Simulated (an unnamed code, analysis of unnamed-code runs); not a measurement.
# C adatom (hollow) on monolayer RhCl3, part 3 of 3

What does the C adatom (hollow) do on monolayer RhCl3: height, moment, energy and levels? Model: a cell of 32 host atoms with 1 C put in.

unnamed code; plane-wave PAW DFT, PBE; supercells relaxed in a periodic cell with vacuum, the primitive cell and the final single points with the Coulomb interaction cut along the normal.

So far. Step 4 (Band edges against the vacuum level): The band edges were searched for over the zone, on the density of this mesh. The valence top lies 6.57 eV and the conduction bottom 4.92 eV below the vacuum level: a gap of 1.65 eV. Step 5 (Relaxing the neutral defect): With the common shift of the atoms taken out, the largest displacement is 0.70 Å, and the sheet with its defect is 1.57 Å thicker than the perfect one.

## 6. Energies and states on the vacuum scale

Level of this step: plane-wave PAW DFT, PBE, Coulomb cut-off along the normal; single point of a defect in a monolayer on the structure relaxed with PBE (unnamed code).

Single points with the cut-off give energies without the images along the normal, and levels against the vacuum; the images in the plane remain.

The cell differs from the one that the last finished run ended in (c 22.000 → 37.000 Å).

Contents of q0.point.pbe/input.yaml:

```yaml
crystal:
  lattice:
    - [12.14867656, -0.00349951, 0.0]
    - [-6.07232548, 10.52222494, 0.0]
    - [0.0, 0.0, 37.0]
  atoms:
    - { symbol: Rh, position: [0.33981007, 0.00497599, 0.49723068] }
    - { symbol: Rh, position: [0.00083789, 0.33200543, 0.49745145] }
[... 1 atom line left out ...]
    - { symbol: Cl, position: [0.21330599, 0.3839158, 0.54974762] }
    - { symbol: Cl, position: [0.34639396, 0.16573128, 0.5349264] }
[... 3 atom lines left out ...]
    - { symbol: Rh, position: [0.3398945, 0.51737127, 0.50007734] }
[... 8 atom lines left out ...]
    - { symbol: Rh, position: [0.50374577, 0.34007223, 0.5016237] }
    - { symbol: Cl, position: [0.47776517, 0.47778155, 0.54608898] }
[... 13 atom lines left out ...]
    - { symbol: C, position: [0.34138072, 0.37375925, 0.57317191] }
  periodic: [true, true, false]
basis:
  ecutwfc: 420
  xc_grid: 2
hamiltonian:
  xc: pbe
kpoints:
  mp_grid: { grid: [1, 1, 1] }
scf:
  occupations: { method: fermi_dirac, width: 0.01 }
  max_iter: 60
output:
  forces: true
  eigenvalues: true
  eigenstates: { localisation: true }
  populations: true
  band_densities: [{ bands: [v1, v1] }, { bands: [c1, c1] }]
  write_density: true
  write_potential: true
  volumetric_format: npy
checkpoint:
  write: "../q0.point.pbe.run"
  compress: false
  write_wavefunctions: false
  write_every: 100000
```

Started as:

```sh
$ dft run input.yaml --threads 4 --pin off --max-ram 15073MiB --backend cpu --events-out ev --progress --plain --runs-dir out
```

Numbers of over 12 decimals in the logs are rounded to 6 here.

Log:

```text
[...]
Crystal: 33 atoms, lattice volume = 4728.965 Å³
Basis set: ecut = 420 eV, 92321 PW (Γ), exchange–correlation on 180×180×500 points (8 copies of the dense FFT grid, shifted against one another)
Bands: 187, of which v1, the nominal top of the filled ones, is band 154 counted from 1 (153 counted from 0)
Symmetry: 1 space group operations
[...]
k-points: 1
[...]
SCF iter   1: F=—  HF=-77395.921742 eV  |F-HF|=—  |Δ(HF+E_count)|=         —  Δρ=2.90e-3  dr2=5.41e-1  ethr=1.77e-3  ⟨swp⟩=10.0  Hψ=947  notcnv=0  defer=17
[...]
SCF iter  17: F=-77395.861754 eV  HF=-77395.861754 eV  |F-HF|=5.14e-8  |Δ(HF+E_count)|=   6.74e-8  Δρ=9.04e-7  dr2=3.51e-8  ethr=3.25e-11  ⟨swp⟩=100.0  Hψ=2698  notcnv=0
SCF 1 converged in 17 iterations: F = -77395.861754 eV  dr2 = 3.51e-8
[...]
WARN: The output density's exchange-correlation potential varies sharply where the density is thin. Do not read a vacuum level from v_tot or v_xc, or from such a field of the output density. [...]
SCF converged after 17 iterations
Free energy (F): -77395.861754 eV
[...]
Internal energy: -77395.861743 eV  (E = F + TS)
E sigma→0 (E₀):  -77395.861749 eV
Entropy (-TS):   -0.000011 eV (-0.000 meV/atom)
Fermi energy:    -5.662322 eV
[...]
--- Forces (eV/Å), atoms counted from 1 ---
  atom   1  Rh     0.00198667    -0.00924066     0.00113403
  atom   2  Rh     0.00257706     0.01309021    -0.00190647
  [... 1 atom left out ...]
  atom   4  Cl     0.00694378    -0.01061134     0.01275030
  atom   5  Cl    -0.00005956     0.00282541     0.00226671
  atom   6  Cl    -0.00115198     0.00547412     0.00162903
  [... 2 atoms left out ...]
  atom   9  Rh     0.00118906     0.00847102    -0.01354492
  [... 1 atom left out ...]
  atom  11  Cl     0.00055841    -0.00154861    -0.00062758
  [... 1 atom left out ...]
  atom  13  Cl     0.00006194    -0.00108641    -0.00309938
  [... 4 atoms left out ...]
  atom  18  Rh     0.00576419     0.00284741    -0.00800995
  atom  19  Cl     0.00183942     0.00908432    -0.00255933
  atom  20  Cl     0.00191767    -0.00242372     0.00441046
  [... 12 atoms left out ...]
  atom  33  C     -0.00677615    -0.00518108     0.00276613
  max |Σ_I F_I| component: 5.10e-5 eV/Å
--- Band table (eV) ---
[...]
° read free of the cell's end (the report's vacuum.weakly_bound_levels)
--- Löwdin populations: 33 sites ---
  site symbol       q [e]
     0     Rh     16.3454
     1     Rh     16.4462
  [... 1 atom left out ...]
     3     Cl      6.8082
     4     Cl      7.1579
     5     Cl      7.1799
  [... 2 atoms left out ...]
     8     Rh     16.4071
  [... 1 atom left out ...]
    10     Cl      7.1700
  [... 1 atom left out ...]
    12     Cl      7.1677
  [... 4 atoms left out ...]
    17     Rh     16.4041
    18     Cl      6.7386
    19     Cl      7.1773
  [... 12 atoms left out ...]
    32      C      4.2580
  spilling = 0.005079 (of n_electrons = 308.000000)
--- Band densities, each state counted as filled ---
  window                                       electrons  max residual (eV)  cut levels
  bands: [v1, v1]                               2.000000             3.1e-9           0
  bands: [c1, c1]                               2.000000             4.5e-5           0
```

The job ended after 54 s (4 threads of Arm Neoverse V1, shared host; peak memory 3.7 GiB).

With the cut-off the largest force on the relaxed structure is 0.018 eV/Å, so the structure stays at rest.

States next to the filling edge at the first k-point, on the run's own zero (eigenstates.tsv). The participation number counts the atoms that a state is spread over, of 33; bands count from 0.

```csv
spin,band,energy (eV),occupation,participation,largest share on,share
both,148,-6.669,2.00,13.6,Rh18,0.13
both,149,-6.602,2.00,12.4,Rh2,0.18
both,150,-6.555,2.00,7.9,Rh2,0.28
both,151,-6.523,2.00,12.0,Rh2,0.19
both,152,-6.464,2.00,7.5,Rh2,0.33
both,153,-5.769,2.00,7.9,Rh2,0.23
both,154,-5.556,0.00,9.4,Rh9,0.18
both,155,-5.383,0.00,6.1,Rh9,0.29
both,156,-5.013,0.00,4.9,Rh9,0.41
both,157,-4.873,0.00,10.8,Rh26,0.22
both,158,-4.843,0.00,8.1,Rh26,0.29
```

Under PBE at the zone centre alone, the highest filled state is spread over 8 of 33 atoms, and the lowest empty one, 0.21 eV above it, is spread over 9 of 33 atoms.

Valence electrons by atom (Löwdin), nearest atoms first, with the excess over far atoms of the same element, which can also hold differences between inequivalent host sites (the log counts sites from 0):

```csv
atom,distance from the centre (Å),electrons,excess
C33,0.54,4.258,-
Cl19,1.89,6.739,-0.435
Cl4,1.93,6.808,-0.366
Cl5,2.40,7.158,-0.016
Rh18,3.11,16.404,0.074
Rh9,3.26,16.407,0.077
Cl6,3.62,7.180,0.006
Cl20,4.17,7.177,0.003
```

Smooth density of the highest filled band in the cb plane at fractional x = 0.333, through the centre, with atoms of Rh and Cl and C within 0.45 Å of it.

Ten steps, logarithmic in the rise over the least value, from '0' (-0.01 Å⁻³) to '9' (0.30 Å⁻³), each cell a mean:
```
22222222222224664222222222222222222222222222
22222222222223332222222222222222222222222222
22222222222233222222222222222222222222222222
22222222223233322222222222222222222222222222
22222222233322222222222222222222222222222222
22222222222222222222222222222222222222222222
22222222222222222222222222222222222222222222
22222222222222222222222222222222222222222222
22222222222222222222222222222222222222222222
22222222222222222222222222222222222222222222
22222222222222322532222222222222222222222222
22222222222223567642222333222222222222222222
22222222222223303422234554322222222222222222
22222222222222222222247986432222222222222222
22222222222333222222347986422222222222222222
22222222222232222223579963222222222222222222
22222222222233222223468863222222222222222222
22222222222222222222345543222222222222222222
22222222222222222333223332222222222222222222
22222222222222222343222222222222222222222222
22222222222222222222222222222222222222222222
22222222222222223332222222222222222222222222
22222222222222236543222222222222222222222222
22222222222223356532222222222222222222222222
```
Columns run along c (16.0 Å, from fractional 0.35 to 0.78 of the cell), rows up along b (12.1 Å). Atoms in or near the plane, at fractional coordinates: Rh at (0.50, 0.00), Cl at (0.53, 0.17), Cl at (0.47, 0.35), Rh at (0.50, 0.52), Cl at (0.53, 0.69), Cl at (0.46, 0.85), C at (0.57, 0.37).

Smooth density of the lowest empty band in the cb plane at fractional x = 0.333, through the centre, with atoms of Rh and Cl and C within 0.45 Å of it.

Ten steps, logarithmic in the rise over the least value, from '0' (0.00 Å⁻³) to '9' (0.26 Å⁻³), each cell a mean:
```
00000000000003544100000000000000000000000000
00000000000000102100000000000000000000000000
00000000000110000000000000000000000000000000
00000000000010000000000000000000000000000000
00000000001100000000000000000000000000000000
00000000000000000000000000000000000000000000
00000000000000001210110000000000000000000000
00000000000000001331110000000000000000000000
00000000000000000231000000000000000000000000
00000000000000134200000000000000000000000000
00000000000001355510000000000000000000000000
00000000000002698520000111000000000000000000
00000000000001477410012332100000000000000000
00000000000000243100003665310000000000000000
00000000001101100001356886310000000000000000
00000000001212310002579843200000000000000000
00000000001101210001467630000000000000000000
00000000000000000000133310000000000000000000
00000000000000000121011100000000000000000000
00000000000000001331000000000000000000000000
00000000000000000111100000000000000000000000
00000000000000000001100000000000000000000000
00000000000001214421000000000000000000000000
00000000000001345421000000000000000000000000
```
Columns run along c (16.0 Å, from fractional 0.35 to 0.78 of the cell), rows up along b (12.1 Å). Atoms in or near the plane, at fractional coordinates: Rh at (0.50, 0.00), Cl at (0.53, 0.17), Cl at (0.47, 0.35), Rh at (0.50, 0.52), Cl at (0.53, 0.69), Cl at (0.46, 0.85), C at (0.57, 0.37).

Valence density in the cb plane at fractional x = 0.333, through the centre, with atoms of Rh and Cl and C within 0.45 Å of it. It is the smooth field of the valence electrons, not physical close to the nuclei.

Ten steps, logarithmic in the rise over the least value, from '0' (0 e/Å³) to '9' (12 e/Å³), each cell a mean:
```
00000000000125898631000000000000000000000000
00000000012333455321000000000000000000000000
00000000134554321110000000000000000000000000
00000000245555310000000000000000000000000000
00000000135554310010000000000000000000000000
00000000012332111233210000000000000000000000
00000000000110012455531000000000000000000000
00000000000000013554542000000000000000000000
00000000000000113455531000000000000000000000
00000000000112344433310000000000000000000000
00000000000124788642100000000000000000000000
00000000000125899852110000000000000000000000
00000000000124688632222110000000000000000000
00000000001334344322234432100000000000000000
00000000023555431111235553100000000000000000
00000000024545531001235553100000000000000000
00000000013555421000123432100000000000000000
00000000001233211122111110000000000000000000
00000000000011011344431000000000000000000000
00000000000000012455542100000000000000000000
00000000000000113455542100000000000000000000
00000000000111233444431000000000000000000000
00000000000124677432110000000000000000000000
00000000000136899741000000000000000000000000
```
Columns run along c (16.0 Å, from fractional 0.35 to 0.78 of the cell), rows up along b (12.1 Å). Atoms in or near the plane, at fractional coordinates: Rh at (0.50, 0.00), Cl at (0.53, 0.17), Cl at (0.47, 0.35), Rh at (0.50, 0.52), Cl at (0.53, 0.69), Cl at (0.46, 0.85), C at (0.57, 0.37).

Formation energy from total energies, with C (diamond) as references:

```csv
total moment (μB),formation energy (eV)
0,6.55
```

Levels in the gap that spread over about a quarter of the atoms at most (wider ones, and those within about 0.1 eV of an edge, are left out):

```csv
spin,occupation,above the perfect sheet's valence top (eV),atoms it spreads over
both,2.00,0.10,7.5
both,2.00,0.80,7.9
both,0.00,1.01,9.4
both,0.00,1.18,6.1
```

## 7. What came out

```
valence top of the perfect sheet below vacuum                               : 6.57 eV
gap of the perfect sheet (PBE)                                              : 1.65 eV
largest displacement, common shift taken out                                : 0.70 Å
height of the adatom over the sheet's highest atom                          : 0.87 Å
shortest bond of the adatom                                                 : Cl 1.80 Å
formation energy, elements as references (PBE)                              : 6.55 eV
moment of the lowest state among those obtained                             : 0 μB
levels over 0.1 eV inside the gap, on about a quarter of the atoms or fewer : 4
```

**Reading.** Under PBE the neutral adatom costs 6.55 eV against the perfect sheet and the elements' reference phases, without spin polarisation, the only state obtained. A positive value against the bulk element means that adatoms would rather gather into the element's own phase than spread over the sheet. 4 localised Kohn–Sham levels lie inside the gap, counting those on about a quarter of the atoms or fewer and clear of the band edges; the highest filled one is 0.80 eV above the valence top; the lowest empty one is 0.63 eV below the conduction bottom. Limits: the images lie 12.1 Å apart in the plane; semilocal functionals make the gap too small and spread bound carriers; Kohn–Sham levels are not transition levels, and excitons, strong in sheets, are left out; a free-standing sheet, no substrate.

[Logs are printed without paths, hosts, clocks, repeated set-up lines and the standing remarks that a program may print on its own settings, such as how far it seeks lower states.]

[Hosts, paths, dates, database ids (printed as entryN), source tags and the programs' standing remarks are cut or masked in the printed files.]

[Maps of the electrostatic potential energy from the unnamed code leave out the sawtooth potential of an applied field or a dipole correction, so their vacuum need not be flat.]
